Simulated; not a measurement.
# Charge state 0 of V_O in CaO (Fm-3m)

How does the lattice of CaO (Fm-3m) respond to V_O at charge 0, and which states lie at the filling edge? The model is a cell of 54 host atoms with 1 O taken out.

Method: plane-wave PAW DFT, r2SCAN; relaxation and single points of a defect supercell.

## (1) Set-up

The cell holds 53 atoms: 27 Ca and 26 O. Cell: a = 10.173 Å, b = 10.173 Å, c = 10.173 Å, α = 60.0°, β = 60.0°, γ = 60.0°. It derives from CaO (space group Fm-3m). Nearest the centre at fractional (0.500, 0.500, 0.500): Ca46 at 2.40 Å, Ca50 at 2.40 Å, Ca34 at 2.40 Å, Ca28 at 2.40 Å, Ca44 at 2.40 Å, Ca32 at 2.40 Å, O22 at 3.39 Å, O24 at 3.39 Å.

Known beforehand: the electronic dielectric constant, 3.85, and the static one, 16.67, computed on the host (DFPT, PBEsol, on the r2SCAN cell), and a cell off the functional's own equilibrium shifts the ionic part.

The cell's shortest repeat is 10.2 Å.

## (2) Relaxation, r2SCAN

Each atom starts 0.05 Å or so off its site in a random direction: a symmetric start keeps its symmetry, and would miss off-centre moves and Jahn–Teller distortions. Forces are taken at one point at (¼, ¼, ¼).

Contents of q0.relax/input.yaml:

```yaml
crystal:
  lattice:
    - [0.0, 7.19307716, 7.19307716]
    - [7.19307716, 0.0, 7.19307716]
    - [7.19307716, 7.19307716, 0.0]
  atoms:
    - { symbol: Ca, position: [0.0, 0.0, 0.0] }
    - { symbol: O, position: [0.16666667, 0.16666667, 0.16666667] }
    - { symbol: Ca, position: [0.0, 0.0, 0.33333333] }
    - { symbol: O, position: [0.16666667, 0.16666667, 0.5] }
    - { symbol: Ca, position: [0.0, 0.0, 0.66666667] }
    - { symbol: O, position: [0.16666667, 0.16666667, 0.83333333] }
    - { symbol: Ca, position: [0.0, 0.33333333, 0.0] }
    - { symbol: O, position: [0.16666667, 0.5, 0.16666667] }
    - { symbol: Ca, position: [0.0, 0.33333333, 0.33333333] }
    - { symbol: O, position: [0.16666667, 0.5, 0.5] }
    - { symbol: Ca, position: [0.0, 0.33333333, 0.66666667] }
    - { symbol: O, position: [0.16666667, 0.5, 0.83333333] }
    - { symbol: Ca, position: [0.0, 0.66666667, 0.0] }
    - { symbol: O, position: [0.16666667, 0.83333333, 0.16666667] }
    - { symbol: Ca, position: [0.0, 0.66666667, 0.33333333] }
    - { symbol: O, position: [0.16666667, 0.83333333, 0.5] }
    - { symbol: Ca, position: [0.0, 0.66666667, 0.66666667] }
    - { symbol: O, position: [0.16666667, 0.83333333, 0.83333333] }
    - { symbol: Ca, position: [0.33333333, 0.0, 0.0] }
    - { symbol: O, position: [0.5, 0.16666667, 0.16666667] }
    - { symbol: Ca, position: [0.33333333, 0.0, 0.33333333] }
    - { symbol: O, position: [0.5, 0.16666667, 0.5] }
    - { symbol: Ca, position: [0.33333333, 0.0, 0.66666667] }
    - { symbol: O, position: [0.5, 0.16666667, 0.83333333] }
    - { symbol: Ca, position: [0.33333333, 0.33333333, 0.0] }
    - { symbol: O, position: [0.5, 0.5, 0.16666667] }
    - { symbol: Ca, position: [0.33333333, 0.33333333, 0.33333333] }
    - { symbol: Ca, position: [0.33333333, 0.33333333, 0.66666667] }
    - { symbol: O, position: [0.5, 0.5, 0.83333333] }
    - { symbol: Ca, position: [0.33333333, 0.66666667, 0.0] }
    - { symbol: O, position: [0.5, 0.83333333, 0.16666667] }
    - { symbol: Ca, position: [0.33333333, 0.66666667, 0.33333333] }
    - { symbol: O, position: [0.5, 0.83333333, 0.5] }
    - { symbol: Ca, position: [0.33333333, 0.66666667, 0.66666667] }
    - { symbol: O, position: [0.5, 0.83333333, 0.83333333] }
    - { symbol: Ca, position: [0.66666667, 0.0, 0.0] }
    - { symbol: O, position: [0.83333333, 0.16666667, 0.16666667] }
    - { symbol: Ca, position: [0.66666667, 0.0, 0.33333333] }
    - { symbol: O, position: [0.83333333, 0.16666667, 0.5] }
    - { symbol: Ca, position: [0.66666667, 0.0, 0.66666667] }
    - { symbol: O, position: [0.83333333, 0.16666667, 0.83333333] }
    - { symbol: Ca, position: [0.66666667, 0.33333333, 0.0] }
    - { symbol: O, position: [0.83333333, 0.5, 0.16666667] }
    - { symbol: Ca, position: [0.66666667, 0.33333333, 0.33333333] }
    - { symbol: O, position: [0.83333333, 0.5, 0.5] }
    - { symbol: Ca, position: [0.66666667, 0.33333333, 0.66666667] }
    - { symbol: O, position: [0.83333333, 0.5, 0.83333333] }
    - { symbol: Ca, position: [0.66666667, 0.66666667, 0.0] }
    - { symbol: O, position: [0.83333333, 0.83333333, 0.16666667] }
    - { symbol: Ca, position: [0.66666667, 0.66666667, 0.33333333] }
    - { symbol: O, position: [0.83333333, 0.83333333, 0.5] }
    - { symbol: Ca, position: [0.66666667, 0.66666667, 0.66666667] }
    - { symbol: O, position: [0.83333333, 0.83333333, 0.83333333] }
  host:
    repeats: [3, 3, 3]
    atoms:
      - { symbol: Ca, position: [0.0, 0.0, 0.0] }
      - { symbol: O, position: [0.5, 0.5, 0.5] }
basis:
  ecutwfc: 500
  xc_grid: 2
hamiltonian:
  xc: r2scan
  pseudopotentials: { kind: paw, paw: { folder: soft_1 } }
kpoints:
  mp_grid: { grid: [1, 1, 1], shift: [0.25, 0.25, 0.25] }
scf:
  occupations: { method: fixed }
  max_iter: 80
output:
  forces: true
  charged_corrections:
    epsilon: 3.85
    static_epsilon: 16.67
    defect_position: [0.5, 0.5, 0.5]
relax:
  f_tol: 0.02
  max_steps: 80
  random_displacement: { amplitude: 0.05, seed: 4571 }
checkpoint:
  write: "../q0.relax.run"
  compress: false
  write_wavefunctions: true
  write_every: 100000
```

The run is started by

```bash
$ dft run input.yaml --threads 8 --pin off --max-ram 15073MiB --backend cpu --events-out ev --progress --plain --runs-dir out
```

Numbers of over 12 decimals in the logs are rounded to 6 here.

The log of the run:

```text
[... repeated set-up lines and file paths are left out, and long positions are rounded to six places ...]
Engine: dft, aarch64-unknown-linux-gnu
Pseudopotentials: kind: paw
Pseudopotential: Ca, paw, valence charge 10, recommended cutoff 500 eV (meta_gga), soft_1/Ca.paw
Pseudopotential: O, paw, valence charge 6, recommended cutoff 500 eV (meta_gga), soft_1/O.paw
Functional definition: r2SCAN
  parameter k0 = 0.174
  parameter k1 = 0.065
  parameter a1 = 4.9479
  exchange = r2scan_x(k0 = k0, k1 = k1, a1 = a1)
  correlation = r2scan_c
Crystal: 53 atoms, lattice volume = 744.345 Å³
Basis set: ecut = 500 eV, 18883 PW (Γ), exchange–correlation on 150×150×150 points (8 copies of the dense FFT grid, shifted against one another)
Bands: 266, of which v1, the nominal top of the filled ones, is band 213 counted from 1 (212 counted from 0)
Symmetry: 1 space group operations
k-points: 1
Non-local potential: Ca, projectors of the file, l = 0: 3, l = 1: 2, l = 2: 2
Non-local potential: O, projectors of the file, l = 0: 2, l = 1: 2, l = 2: 1
PAW form: soft (Blöchl's): semilocal exchange-correlation on the pseudo side does not see the compensation charge
PAW frozen core: Ca, regenerated for the run's functional (the file was generated under x = pbe(κ = 0.804, μ = 0.219515), c = pbe(β = 0.066725))
PAW frozen core: O, regenerated for the run's functional (the file was generated under x = pbe(κ = 0.804, μ = 0.219515), c = pbe(β = 0.066725))
PAW one-centre angular grid: Ca, 302 points (default); XC on 160 Gauss nodes
PAW one-centre angular grid: O, 302 points (default); XC on 160 Gauss nodes
Initial density: superposition of atomic densities (chi_scale 0.1, normalization cell, long waves kept (reshape's long-wave potential 0.31 eV rms))
Initial wavefunctions: pseudopotential atomic-orbital guess
Functional: x = r2scan, c = r2scan; τ floored in thin density (d = 2e-4 eV/Å³)
SCF iter   1: F=—  HF=-64071.989727 eV  |F-HF|=—  |Δ(HF+E_count)|=         —  Δρ=9.00e-2  dr2=5.66e1  dr2_τ=1.20e0  ethr=3.10e-3  ⟨swp⟩=11.0  Hψ=1418  notcnv=0  defer=48
preconditioner: auto → Resta (q_TF=auto, 2.486 Å⁻¹)  ε∞=3.1  [insulator: Δε(μ)=2.253 eV  Ē_g=18.331 eV  n_scr=180 (ndim 8)  ℏωp=26.3 eV  f_vac=0.000  ε∞_Penn≈3.1]
SCF iter   2: F=—  HF=-64066.008394 eV  |F-HF|=—  |Δ(HF+E_count)|=    5.98e0  Δρ=3.75e-2  dr2=1.15e1  dr2_τ=1.83e0  ethr=3.10e-3  ⟨swp⟩=5.0  Hψ=523  notcnv=0  defer=51
SCF iter   3: F=—  HF=-64065.488723 eV  |F-HF|=—  |Δ(HF+E_count)|=   5.20e-1  Δρ=1.78e-2  dr2=2.56e0  dr2_τ=1.58e-1  ethr=2.70e-3  ⟨swp⟩=3.0  Hψ=362  notcnv=0  defer=50
SCF iter   4: F=—  HF=-64066.448855 eV  |F-HF|=—  |Δ(HF+E_count)|=   9.60e-1  Δρ=4.23e-3  dr2=1.18e-1  dr2_τ=1.03e-2  ethr=6.00e-4  ⟨swp⟩=4.0  Hψ=306  notcnv=0  defer=50
SCF iter   5: F=—  HF=-64066.494739 eV  |F-HF|=—  |Δ(HF+E_count)|=   4.59e-2  Δρ=1.55e-3  dr2=1.44e-2  dr2_τ=1.68e-3  ethr=2.76e-5  ⟨swp⟩=4.0  Hψ=391  notcnv=0  defer=50
SCF iter   6: F=—  HF=-64066.493628 eV  |F-HF|=—  |Δ(HF+E_count)|=   1.11e-3  Δρ=5.46e-4  dr2=1.66e-3  dr2_τ=2.36e-4  ethr=3.38e-6  ⟨swp⟩=2.0  Hψ=391  notcnv=0  defer=51
SCF iter   7: F=—  HF=-64066.495432 eV  |F-HF|=—  |Δ(HF+E_count)|=   1.80e-3  Δρ=1.22e-4  dr2=6.73e-5  dr2_τ=1.26e-5  ethr=3.90e-7  ⟨swp⟩=2.0  Hψ=327  notcnv=0  defer=51
SCF iter   8: F=-64066.495480 eV  HF=-64066.495483 eV  |F-HF|=2.89e-6  |Δ(HF+E_count)|=   5.18e-5  Δρ=3.74e-5  dr2=7.40e-6  dr2_τ=9.08e-7  ethr=2.35e-9  ⟨swp⟩=5.0  Hψ=776  notcnv=0
SCF 1 converged in 8 iterations: F = -64066.495480 eV  dr2 = 7.40e-6
  greatest PAW one-centre occupation: 0.995 electrons in one spin orbital (limit 2), on the Ca atom at site 27 (counted from 0), in its partial waves of l = 0
relax step   1: F+E_penalty+E_count = -64066.49548042 eV  Δ(F+E_penalty+E_count) = +0.000e0 eV  max|allowed force component| = 7.417e-1 eV/Å  Δτ_max = 0.0000 Å  (8 SCF iters, dr2 threshold 1.00e-5 eV, accepted)
[... the SCF cycles and remarks between the steps are left out from here to the last step ...]
relax step   2: F+E_penalty+E_count = -64066.47706431 eV  Δ(F+E_penalty+E_count) = +1.842e-2 eV  max|allowed force component| = 9.913e-1 eV/Å  Δτ_max = 0.1948 Å  (6 SCF iters, dr2 threshold 3.44e-5 eV, rejected (line search))
relax step   3: F+E_penalty+E_count = -64067.05613498 eV  Δ(F+E_penalty+E_count) = -5.607e-1 eV  max|allowed force component| = 4.809e-2 eV/Å  Δτ_max = 0.0866 Å  (8 SCF iters, accepted)
SCF iter   1: F=—  HF=-64067.050332 eV  |F-HF|=—  |Δ(HF+E_count)|=         —  Δρ=4.82e-4  dr2=1.40e-3  dr2_τ=2.37e-2  ethr=5.98e-6  ⟨swp⟩=5.0  Hψ=535  notcnv=0  defer=50
SCF iter   2: F=—  HF=-64067.056256 eV  |F-HF|=—  |Δ(HF+E_count)|=   5.92e-3  Δρ=2.33e-4  dr2=3.81e-4  dr2_τ=3.44e-5  ethr=3.30e-7  ⟨swp⟩=2.0  Hψ=499  notcnv=0  defer=51
SCF iter   3: F=—  HF=-64067.056192 eV  |F-HF|=—  |Δ(HF+E_count)|=   6.41e-5  Δρ=1.02e-4  dr2=5.36e-5  dr2_τ=1.08e-5  ethr=8.95e-8  ⟨swp⟩=2.0  Hψ=405  notcnv=0  defer=50
SCF iter   4: F=—  HF=-64067.057628 eV  |F-HF|=—  |Δ(HF+E_count)|=   1.44e-3  Δρ=3.51e-5  dr2=5.09e-6  dr2_τ=1.35e-6  ethr=1.26e-8  ⟨swp⟩=2.0  Hψ=324  notcnv=0  defer=47
SCF iter   5: F=—  HF=-64067.057632 eV  |F-HF|=—  |Δ(HF+E_count)|=   3.59e-6  Δρ=1.11e-5  dr2=7.56e-7  dr2_τ=1.44e-7  ethr=1.19e-9  ⟨swp⟩=2.0  Hψ=405  notcnv=0  defer=47
SCF iter   6: F=-64067.057632 eV  HF=-64067.057632 eV  |F-HF|=2.92e-8  |Δ(HF+E_count)|=   1.87e-7  Δρ=2.99e-6  dr2=3.22e-8  dr2_τ=5.51e-9  ethr=2.35e-11  ⟨swp⟩=2.0  Hψ=806  notcnv=0
SCF 4 converged in 6 iterations: F = -64067.057632 eV  dr2 = 3.22e-8
relax step   4: F+E_penalty+E_count = -64067.05763230 eV  Δ(F+E_penalty+E_count) = -1.497e-3 eV  max|allowed force component| = 1.740e-2 eV/Å  Δτ_max = 0.0076 Å  (6 SCF iters, accepted)
NSCF: frozen V_eff on 1 k-points
the band table was solved once a step of the walk had ended and its energy, with any forces and stress, was formed, with the checks that follow a solve (1214 applications of the Hamiltonian). They found nothing against the state; [...]
iter 1 solved again at ethr=7.52e-12 eV; its pass at ethr=3.10e-3 eV (dr2=3.20e-8 eV) is discarded
SCF iter   1: F=—  HF=-64067.057632 eV  |F-HF|=—  |Δ(HF+E_count)|=         —  Δρ=2.99e-6  dr2=3.22e-8  dr2_τ=5.52e-9  ethr=7.52e-12  ⟨swp⟩=1.0  Hψ=738  notcnv=0
SCF iter   2: F=-64067.057632 eV  HF=-64067.057632 eV  |F-HF|=1.18e-8  |Δ(HF+E_count)|=   2.12e-8  Δρ=1.74e-6  dr2=1.21e-8  dr2_τ=2.07e-9  ethr=7.52e-12  ⟨swp⟩=3.0  Hψ=487  notcnv=0
SCF 5 converged in 2 iterations: F = -64067.057632 eV  dr2 = 1.21e-8
NSCF: frozen V_eff on 1 k-points
the band table was solved once a step of the walk had ended and its energy, with any forces and stress, was formed, with the checks that follow a solve (873 applications of the Hamiltonian). They found nothing against the state; [...]
SCF converged after 2 iterations
Free energy (F): -64067.057632 eV
Harris-Foulkes:  -64067.057632 eV  (|F-HF|=1.18e-8)
Internal energy: -64067.057632 eV  (E = F + TS)
E sigma→0 (E₀):  -64067.057632 eV
Fermi energy:    10.517370 eV
--- Per-component energies (eV) ---
  E_band       = -3091.211371
  E_kinetic    = 11354.109705
  E_local      = -24224.214239  (includes V_loc(G=0)·N_el)
  E_nonlocal   = 3764.677955
  E_hartree    = 8094.313378
  E_xc         = -5332.330487
  E_vxc        = -7591.255517  (∫ρ·V_xc dr)
  E_paw        = -27802.882809  (= ΣΔE_a)
  E_vpaw       = -3048.756182  (= ΣTr[D̂ρ^β])
  E_aug_tail   = 0.006952  (compensation charges beyond the density's cutoff)
  E_vtau       = 465.592582  (kinetic-family band-sum trace: ∫τ·v_τ [+ j·A + Jᵃ·Aᵃ] dr)
  E_ewald      = -29913.949649
  E_core_change = -6.788439  (= ΣΔE_core)
  E_smearing   = -0.000000  (= −TS)
  E_closure    = -0.000000  (closes the sum)
  Σ components = -64067.057632   (vs F -64067.057632, Δ=0.00e0)
--- Forces (eV/Å), atoms counted from 1 ---
  atom   1  Ca     0.00145990    -0.00125106     0.00047928
  atom   2  O      0.00278272    -0.00123062     0.00015160
  [... 9 atoms left out ...]
  atom  12  O      0.00063442    -0.00205929    -0.00001213
  [... 3 atoms left out ...]
  atom  16  O      0.00310962    -0.00255335     0.00160923
  [... 11 atoms left out ...]
  atom  28  Ca     0.00438580     0.01350026    -0.00047266
  atom  29  O      0.00060303     0.00065137     0.00013473
  [... 1 atom left out ...]
  atom  31  O      0.00286863     0.00229017    -0.00213023
  atom  32  Ca    -0.00217310    -0.00145185     0.01346835
  [... 1 atom left out ...]
  atom  34  Ca     0.00424082     0.00053869    -0.00544762
  [... 9 atoms left out ...]
  atom  44  Ca     0.00051049    -0.00537354     0.00531939
  [... 1 atom left out ...]
  atom  46  Ca     0.00826637     0.00129793    -0.01522764
  [... 3 atoms left out ...]
  atom  50  Ca    -0.00647757    -0.01867273     0.00165340
  [... 3 atoms left out ...]
  max |Σ_I F_I| component: 9.99e-2 eV/Å
--- Band table (eV) ---
  k-point 0: bands = ["-31.6967", "-31.6513", "-31.6339", "-31.6336", [... 258 left out ...] "15.6931", "15.6931", "15.7627", "15.7853"]
--- Relaxed structure (4 steps of the walk, 3 accepted, 0 SCFs on fresh bases) ---
  F+E_penalty+E_count = -64067.05763230 eV   max|allowed force component| = 1.740e-2 eV/Å
  atoms:
    - { symbol: Ca, position: [-0.000849, 0.000958, 0.000185] }
    - { symbol: O, position: [0.165777, 0.167534, 0.166765] }
    [... 9 atoms left out ...]
    - { symbol: O, position: [0.164787, 0.500956, 0.834529] }
    [... 3 atoms left out ...]
    - { symbol: O, position: [0.164779, 0.835278, 0.500200] }
    [... 11 atoms left out ...]
    - { symbol: Ca, position: [0.328588, 0.330580, 0.670120] }
    - { symbol: O, position: [0.499302, 0.501124, 0.834423] }
    [... 1 atom left out ...]
    - { symbol: O, position: [0.499162, 0.835333, 0.165791] }
    - { symbol: Ca, position: [0.328578, 0.670941, 0.329865] }
    [... 1 atom left out ...]
    - { symbol: Ca, position: [0.329145, 0.671425, 0.670561] }
    [... 9 atoms left out ...]
    - { symbol: Ca, position: [0.669262, 0.330372, 0.329775] }
    [... 1 atom left out ...]
    - { symbol: Ca, position: [0.669831, 0.330917, 0.670443] }
    [... 3 atoms left out ...]
    - { symbol: Ca, position: [0.669716, 0.671309, 0.330318] }
    [... 3 atoms left out ...]
```

Wall time 1.8 min (8 threads of Arm Neoverse N1, shared host); peak memory 1.9 GiB.

The steps of the relaxation:

| step | energy less that of the first step (eV) | largest force component (eV/Å) |
| --- | --- | --- |
| 1 | 0.0000 | 0.7417 |
| 2 | 0.0184 | 0.9913 |
| 3 | -0.5607 | 0.0481 |
| 4 | -0.5622 | 0.0174 |

Relaxation step 2 was tried and not accepted.

The atoms that moved most (Å, from the sites as typed, ahead of the random displacement, the mean shift of all atoms taken out):

| atom | dx | dy | dz | length |
| --- | --- | --- | --- | --- |
| Ca44 | -0.055 | -0.002 | -0.003 | 0.055 |
| Ca28 | -0.003 | -0.005 | -0.055 | 0.055 |
| Ca50 | 0.004 | 0.005 | 0.055 | 0.055 |
| Ca46 | 0.002 | 0.055 | 0.005 | 0.055 |
| Ca32 | -0.002 | -0.054 | -0.004 | 0.055 |
| Ca34 | 0.054 | 0.003 | 0.003 | 0.054 |
| O22 | -0.008 | -0.002 | -0.008 | 0.012 |
| O10 | -0.002 | -0.008 | -0.008 | 0.011 |

The largest force component ends at 0.0174 eV/Å, within the tolerance of 0.02 eV/Å. The energy fell by 0.56 eV, counted from the randomly displaced start.

Neighbours of the ideal centre at the end:

| atom | distance (Å) |
| --- | --- |
| Ca44 | 2.445 |
| Ca46 | 2.448 |
| Ca28 | 2.452 |
| Ca50 | 2.453 |
| Ca32 | 2.457 |
| Ca34 | 2.460 |
| O39 | 3.392 |
| O22 | 3.396 |
| O43 | 3.397 |
| O24 | 3.398 |
| O45 | 3.398 |
| O26 | 3.400 |
| O29 | 3.404 |
| O10 | 3.405 |
| O31 | 3.405 |
| O12 | 3.406 |

[end of part 1 of 2]

[Logs are printed without paths, hosts, clocks, repeated set-up lines and the standing remarks that a program may print on its own settings, such as how far it seeks lower states.]

[Hosts, paths, dates, database ids (printed as entryN), source tags and the programs' standing remarks are cut or masked in the printed files.]

[A defect's name tells the site on which it was built; relaxed atoms can leave that site.]

[For some hosts the program warned that the k-mesh of the response run may be too coarse for force constants and the static dielectric constant; such warnings are not shown here.]
